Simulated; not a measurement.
# HfN (F-43m): phonon inputs changed, part 2 of 2

Wanted: the effect of changed and faulty phonon settings on HfN (F-43m).

DFT PBEsol, scalar-relativistic, plane waves, PAW.

So far, highest frequency on the path or at a solved wavevector (cm⁻¹): step 3 (phonons on a q mesh) 614.

## Step 4: Test: another q mesh

The change under test: another q mesh. The response couples k to k + q. Against the base run the input also has a cap on SCF iterations.

Input file input.yaml:

```yaml
crystal:
  lattice:
    - [0.0, 2.4333767295, 2.4333767295]
    - [2.4333767295, 0.0, 2.4333767295]
    - [2.4333767295, 2.4333767295, 0.0]
  atoms:
    - { symbol: Hf, position: [0.0, 0.0, 0.0] }
    - { symbol: "N", position: [0.75, 0.75, 0.75] }
kpoints:
  mp_grid: { grid: [16, 16, 16] }
hamiltonian:
  xc: pbesol
scf:
  occupations: { method: methfessel_paxton, width: 0.15 }
  max_iter: 70
output:
  eigenvalues: true
phonons:
  method: dfpt
  qmesh: [3, 3, 3]
  temperatures: { t_max: 1000, t_step: 50 }
  qpath:
    path:
      - [[0.0, 0.0, 0.0], [-0.5, -0.5, 0.0], [-0.375, -0.375, 0.25]]
      - [[-0.375, 0.0, 0.375], [0.0, 0.0, 0.0], [0.0, 0.0, 0.5], [-0.5, -0.25, 0.25], [-0.5, -0.5, 0.0]]
    npoints: 10
```

The run is started by

```sh
> dft run input.yaml --threads 4 --pin off --max-ram 7168MiB --backend cpu --events-out ev --progress --plain --runs-dir out
```

Numbers of over 12 decimals in the logs are rounded to 6 here.

The program printed:

```text
Warning: the 16x16x16 k mesh does not hold 26 of the 27 requested q, among them q = (0, 0, 0.333333) of phonons.qmesh (the mesh's divisions times q: (0, 0, 5.333333)), which it misses, and the deck smears. If the converged state has partly filled bands (fractional occupations, or a band filled at one k or k + q and empty at another: a metal; a gapped crystal whose smearing reaches a band edge, as Fermi-Dirac does for a gap under about twenty widths; or one whose k mesh leaves the Fermi level beyond a band edge at some k + q) the run will refuse this, after the SCF or at the pair pass of the first q whose k + q partners show such bands. [rest of the remark cut]
Warning: the 16x16x16 k mesh does not hold 26 of the 27 requested q, among them q = (0, 0, 0.333333) of phonons.qmesh (the mesh's divisions times q: (0, 0, 5.333333)), which it misses. Where each spin channel of the converged state fills one whole number of bands, its own, at every k and k + q (a gapped crystal under scf.occupations.method: fixed, without spin polarisation, is such a state), the run solves such a q a [...]
zone centre: on kpoints.mp_grid the ground state, and the responses unless they are solved on pairs of k-points, stand on 349 of the mesh's 4096 k-points, reduced under 8 symmetry operations, with k and −k counted as one. Each operation leaves every solved displacement unchanged or reverses it
Engine: dft, aarch64-unknown-linux-gnu
Pseudopotentials: kind: paw
Pseudopotential: Hf, paw, valence charge 26, recommended cutoff 420 eV (normal), Hf.paw
Pseudopotential: N, paw, valence charge 5, recommended cutoff 420 eV (normal), N.paw
Functional definition: PBEsol
  exchange = pbesol_x
  correlation = pbesol_c
Crystal: 2 atoms, lattice volume = 28.818 Å³
Basis set: ecut = 420 eV (smoothed over ±3.0 %; plane waves to 437.0 eV, density to 1747.9 eV), 609 PW (Γ), exchange–correlation on 48×48×48 points (8 copies of the dense FFT grid, shifted against one another)
Bands: 20, of which v1, the nominal top of the filled ones, is band 16 counted from 1 (15 counted from 0)
Symmetry: 24 space group operations
k-points: 349 of 4096 (irreducible under 8 space group operations, time reversal used)
Non-local potential: Hf, projectors of the file, l = 0: 3, l = 1: 2, l = 2: 2, l = 3: 3
Non-local potential: N, projectors of the file, l = 0: 2, l = 1: 2, l = 2: 1
PAW form: soft (Blöchl's): semilocal exchange-correlation on the pseudo side does not see the compensation charge
PAW frozen core: Hf, regenerated for the run's functional, and the local potential with it (the file was generated under x = pbe(κ = 0.804, μ = 0.219515), c = pbe(β = 0.066725))
[...]
SCF iter   7: F=—  HF=-15979.571267 eV  |F-HF|=—  |Δ(HF+E_count)|=   7.91e-8  S|Δr|=    0.00e0  Δρ=2.68e-6  dr2=6.88e-10  ethr=1.79e-10  ⟨swp⟩=2.0  Hψ=12345  notcnv=0  defer=39
SCF iter   8: F=—  HF=-15979.571267 eV  |F-HF|=—  |Δ(HF+E_count)|=  3.53e-10  S|Δr|=    0.00e0  Δρ=6.41e-7  dr2=5.88e-11  ethr=2.22e-12  ⟨swp⟩=2.0  Hψ=12320  notcnv=0  defer=39
SCF iter   9: F=-15979.571267 eV  HF=-15979.571267 eV  |F-HF|=0.00e0  |Δ(HF+E_count)|=  2.91e-11  S|Δr|=    0.00e0  Δρ=1.29e-7  dr2=1.75e-12  ethr=1.00e-12  ⟨swp⟩=7.0  Hψ=34312  notcnv=0
SCF 1 converged in 9 iterations: F = -15979.571267 eV  dr2 = 1.75e-12
[...]
phonons: the bands overlap, so this run is a metal and interpolates without the dipole-dipole term. If the crystal is really an insulator or semiconductor, its LO-TO splitting is missing
DFPT response loops at Γ: preconditioner auto → Kerker (q_TF=auto, 2.762 Å⁻¹) (partly filled bands, converged f_vac=0.009); β = 1.00, the filter's whole step (`scf.mixing.beta` (0.50) is not read by the response loops under this deck's `scf.mixing.preconditioner`; to damp them name `kerker` or `kerker_dos`, under which they read `scf.mixing.beta`, and type it under 1.00, their step now; both keys bind the ground state too); Broyden in place of MSR1
Step failed. What follows is not a result of the run: it is the report of the last solve that finished, which converged after 9 SCF iterations.
Free energy (F): -15979.571267 eV
Harris-Foulkes:  -15979.571267 eV  (|F-HF|=0.00e0)
Internal energy: -15979.571914 eV  (E = F + TS)
E sigma→0 (E₀):  -15979.571429 eV
Entropy (-TS):   0.000647 eV (0.323 meV/atom)
Fermi energy:    18.194678 eV
--- Per-component energies (eV) ---
  E_band       = 18.213965
  E_kinetic    = 554.713474
  E_local      = -5583.721519  (includes V_loc(G=0)·N_el)
  E_nonlocal   = -1191.949127
  E_hartree    = 2590.931992
  E_xc         = -357.461952
  E_vxc        = -342.336144  (∫ρ·V_xc dr)
  E_paw        = -6930.166682  (= ΣΔE_a)
  E_vpaw       = 1399.643220  (= ΣTr[D̂ρ^β])
  E_aug_tail   = 0.000082  (compensation charges beyond the density's cutoff)
  E_ewald      = -5063.197372
  E_core_change = 1.279190  (= ΣΔE_core)
  E_smearing   = 0.000647  (= −TS)
  E_closure    = -0.000000  (closes the sum)
  Σ components = -15979.571267   (vs F -15979.571267, Δ=0.00e0)
--- Band table (eV; the first three rows and the last of 349) ---
  k-point 0: bands = [... 12 lower, 12.6251, 12.6251, 12.6251, 17.5886, 20.4499, 20.4499, 24.9534, 24.9534]
  k-point 1: bands = [... 12 lower, 12.5317, 12.6560, 12.6560, 17.8074, 20.3768, 20.3768, 24.8400, 25.0604]
  k-point 2: bands = [... 12 lower, 12.3200, 12.7415, 12.7415, 18.3773, 20.2126, 20.2126, 24.5565, 25.2930]
  k-point 348: bands = [... 12 lower, 12.4192, 13.0512, 14.6112, 16.8741, 19.5964, 21.8830, 23.4017, 24.9723]
End of that report.
Error: the 16x16x16 k mesh cannot serve 26 of the 27 requested q, among them q = (0, 0, 0.333333) of phonons.qmesh (the mesh's divisions times q: (0, 0, 5.333333)), which it misses, and this state has partly filled bands (fractional occupations, or a band filled at one k or k + q and empty at another: a metal; a gapped crystal whose smearing reaches a band edge, as Fermi-Dirac does for a gap under about twenty widths; or one whose k mesh leaves the Fermi level beyond a band edge at some k + q). For such a state the DFPT dynamical matrix is right only where every k + q is again a mesh point; [rest of the remark cut]
```

Run time: 8 s. Hardware: 4 threads of Arm Neoverse V2, shared host; peak memory 0.82 GiB.

The run ended with an error after its SCF cycle had converged; no result of it is taken.

The fault put into the input: a q mesh that the k mesh doesn't hold.

## Step 5: Test: a typed displacement of 0.08 Å

The change under test: a typed displacement of 0.08 Å. A short step drowns in force noise and a long one picks up anharmonic terms. Against the base run the input also has finite displacements, to which this key belongs, in place of linear response, in a 2×2×2 supercell.

Edit input.yaml of step 4 so:

```diff
@@ -14,3 +14,2 @@
   occupations: { method: methfessel_paxton, width: 0.15 }
-  max_iter: 70
 output:
@@ -18,4 +17,4 @@
 phonons:
-  method: dfpt
-  qmesh: [3, 3, 3]
+  method: fd
+  supercell: [2, 2, 2]
   temperatures: { t_max: 1000, t_step: 50 }
@@ -26 +25,2 @@
     npoints: 10
+  amplitude: 0.08
```

The program printed:

```text
Engine: dft, aarch64-unknown-linux-gnu
Pseudopotentials: kind: paw
Pseudopotential: Hf, paw, valence charge 26, recommended cutoff 420 eV (normal), Hf.paw
Pseudopotential: N, paw, valence charge 5, recommended cutoff 420 eV (normal), N.paw
Functional definition: PBEsol
  exchange = pbesol_x
  correlation = pbesol_c
Crystal: 16 atoms, lattice volume = 230.541 Å³
Basis set: ecut = 420 eV, 4573 PW (Γ), exchange–correlation on 96×96×96 points (8 copies of the dense FFT grid, shifted against one another)
Bands: 148, of which v1, the nominal top of the filled ones, is band 124 counted from 1 (123 counted from 0)
Symmetry: 192 space group operations
k-points: 29 of 512 (time reversal used)
Non-local potential: Hf, projectors of the file, l = 0: 3, l = 1: 2, l = 2: 2, l = 3: 3
Non-local potential: N, projectors of the file, l = 0: 2, l = 1: 2, l = 2: 1
PAW form: soft (Blöchl's): semilocal exchange-correlation on the pseudo side does not see the compensation charge
PAW frozen core: Hf, regenerated for the run's functional, and the local potential with it (the file was generated under x = pbe(κ = 0.804, μ = 0.219515), c = pbe(β = 0.066725))
PAW frozen core: N, regenerated for the run's functional, and the local potential with it (the file was generated under x = pbe(κ = 0.804, μ = 0.219515), c = pbe(β = 0.066725))
PAW one-centre angular grid: Hf, 590 points (default); XC on 64 Gauss nodes
PAW one-centre angular grid: N, 110 points (default); XC on 64 Gauss nodes
Initial density: handed on by an earlier stage of this run
Initial wavefunctions: those handed on with the density
Functional: x = pbesol(κ = 0.804, μ = 0.123457), c = pbesol(β = 0.046)
SCF iter   1: F=—  HF=-127836.570964 eV  |F-HF|=—  |Δ(HF+E_count)|=         —  Δρ=6.68e-7  dr2=6.91e-10  ethr=4.03e-12  ⟨swp⟩=3.0  Hψ=10839  notcnv=0
preconditioner: auto → Resta (q_TF=auto, 2.762 Å⁻¹)  ε∞=5.7  [insulator: Δε(μ)=0.103 eV  Ē_g=17.222 eV  σ=0.150 eV  W_gap=0.54  n_scr=64 (ndim 8)  ℏωp=37.3 eV  f_vac=0.009  D(μ)=4.46/eV (n_scr^D=26)  ε∞_Penn≈5.7]
SCF iter   2: F=-127836.570964 eV  HF=-127836.570964 eV  |F-HF|=1.02e-10  |Δ(HF+E_count)|=  1.89e-10  S|Δr|=    0.00e0  Δρ=4.27e-7  dr2=3.27e-10  ethr=1.00e-12  ⟨swp⟩=4.1  Hψ=13538  notcnv=0
SCF 1 converged in 2 iterations: F = -127836.570964 eV  dr2 = 3.27e-10
[...]
phonons: the bands overlap, so this run is a metal and interpolates without the dipole-dipole term. If the crystal is really an insulator or semiconductor, its LO-TO splitting is missing
Symmetry: 4 space group operations
k-points: 95 of 512 (time reversal used)
[...]
```

Wall time 1.9 min (4 threads); peak memory 2.8 GiB.

The run was cut off at the time limit after its SCF cycle had converged; no result of it is taken.

The program's message: “Warning: RAYON”

## Step 6: Test: a typed displacement of 0.03 Å

The change under test: a typed displacement of 0.03 Å. A short step drowns in force noise and a long one picks up anharmonic terms. Against the base run the input also has finite displacements, to which this key belongs, in place of linear response, in a 2×2×2 supercell.

Edit input.yaml of step 5 so:

```diff
@@ -25,2 +25,2 @@
     npoints: 10
-  amplitude: 0.08
+  amplitude: 0.03
```

The program printed:

```text
Engine: dft, aarch64-unknown-linux-gnu
Pseudopotentials: kind: paw
Pseudopotential: Hf, paw, valence charge 26, recommended cutoff 420 eV (normal), Hf.paw
Pseudopotential: N, paw, valence charge 5, recommended cutoff 420 eV (normal), N.paw
Functional definition: PBEsol
  exchange = pbesol_x
  correlation = pbesol_c
Crystal: 16 atoms, lattice volume = 230.541 Å³
Basis set: ecut = 420 eV, 4573 PW (Γ), exchange–correlation on 96×96×96 points (8 copies of the dense FFT grid, shifted against one another)
Bands: 148, of which v1, the nominal top of the filled ones, is band 124 counted from 1 (123 counted from 0)
Symmetry: 192 space group operations
k-points: 29 of 512 (time reversal used)
Non-local potential: Hf, projectors of the file, l = 0: 3, l = 1: 2, l = 2: 2, l = 3: 3
Non-local potential: N, projectors of the file, l = 0: 2, l = 1: 2, l = 2: 1
PAW form: soft (Blöchl's): semilocal exchange-correlation on the pseudo side does not see the compensation charge
PAW frozen core: Hf, regenerated for the run's functional, and the local potential with it (the file was generated under x = pbe(κ = 0.804, μ = 0.219515), c = pbe(β = 0.066725))
PAW frozen core: N, regenerated for the run's functional, and the local potential with it (the file was generated under x = pbe(κ = 0.804, μ = 0.219515), c = pbe(β = 0.066725))
PAW one-centre angular grid: Hf, 590 points (default); XC on 64 Gauss nodes
PAW one-centre angular grid: N, 110 points (default); XC on 64 Gauss nodes
Initial density: handed on by an earlier stage of this run
Initial wavefunctions: those handed on with the density
Functional: x = pbesol(κ = 0.804, μ = 0.123457), c = pbesol(β = 0.046)
SCF iter   1: F=—  HF=-127836.570964 eV  |F-HF|=—  |Δ(HF+E_count)|=         —  Δρ=6.68e-7  dr2=6.91e-10  ethr=4.03e-12  ⟨swp⟩=3.0  Hψ=10839  notcnv=0
preconditioner: auto → Resta (q_TF=auto, 2.762 Å⁻¹)  ε∞=5.7  [insulator: Δε(μ)=0.103 eV  Ē_g=17.222 eV  σ=0.150 eV  W_gap=0.54  n_scr=64 (ndim 8)  ℏωp=37.3 eV  f_vac=0.009  D(μ)=4.46/eV (n_scr^D=26)  ε∞_Penn≈5.7]
SCF iter   2: F=-127836.570964 eV  HF=-127836.570964 eV  |F-HF|=1.02e-10  |Δ(HF+E_count)|=  1.89e-10  S|Δr|=    0.00e0  Δρ=4.27e-7  dr2=3.27e-10  ethr=1.00e-12  ⟨swp⟩=4.1  Hψ=13538  notcnv=0
SCF 1 converged in 2 iterations: F = -127836.570964 eV  dr2 = 3.27e-10
[...]
phonons: the bands overlap, so this run is a metal and interpolates without the dipole-dipole term. If the crystal is really an insulator or semiconductor, its LO-TO splitting is missing
Symmetry: 4 space group operations
k-points: 95 of 512 (time reversal used)
[...]
```

Elapsed: 1.9 min, on 4 threads; peak memory 2.8 GiB.

The run was cut off at the time limit after its SCF cycle had converged; no result of it is taken.

The program's message: “Warning: RAYON”

## Step 7: What came out

| Item | Value |
| --- | --- |
| highest optical mode at the zone centre (no LO-TO term), base | 524 cm⁻¹ |
| lowest optical zone-centre mode, base | 524 cm⁻¹ |

What this shows: With another q mesh the run ended with an error: a q mesh that the k mesh doesn't hold. With a typed displacement of 0.08 Å the run was stopped at its time limit after 113 s, which says nothing on the setting. With a typed displacement of 0.03 Å the run was stopped at its time limit after 113 s, which says nothing on the setting. With no gap, or one that is small against the smearing, the frequencies hang on the k mesh and the smearing, most of all near Kohn anomalies. The phonon runs are without spin polarisation, although the cell has an odd electron count. Spin-orbit coupling is left out, which can matter for the heavy elements here. These are harmonic frequencies at zero temperature: anharmonic shifts, linewidths and thermal expansion are left out.

[Logs are printed without paths, hosts, clocks, repeated set-up lines and the standing remarks that a program may print on its own settings, such as how far it seeks lower states.]

[Hosts, paths, dates, database ids (printed as entryN), source tags and the programs' standing remarks are cut or masked in the printed files.]
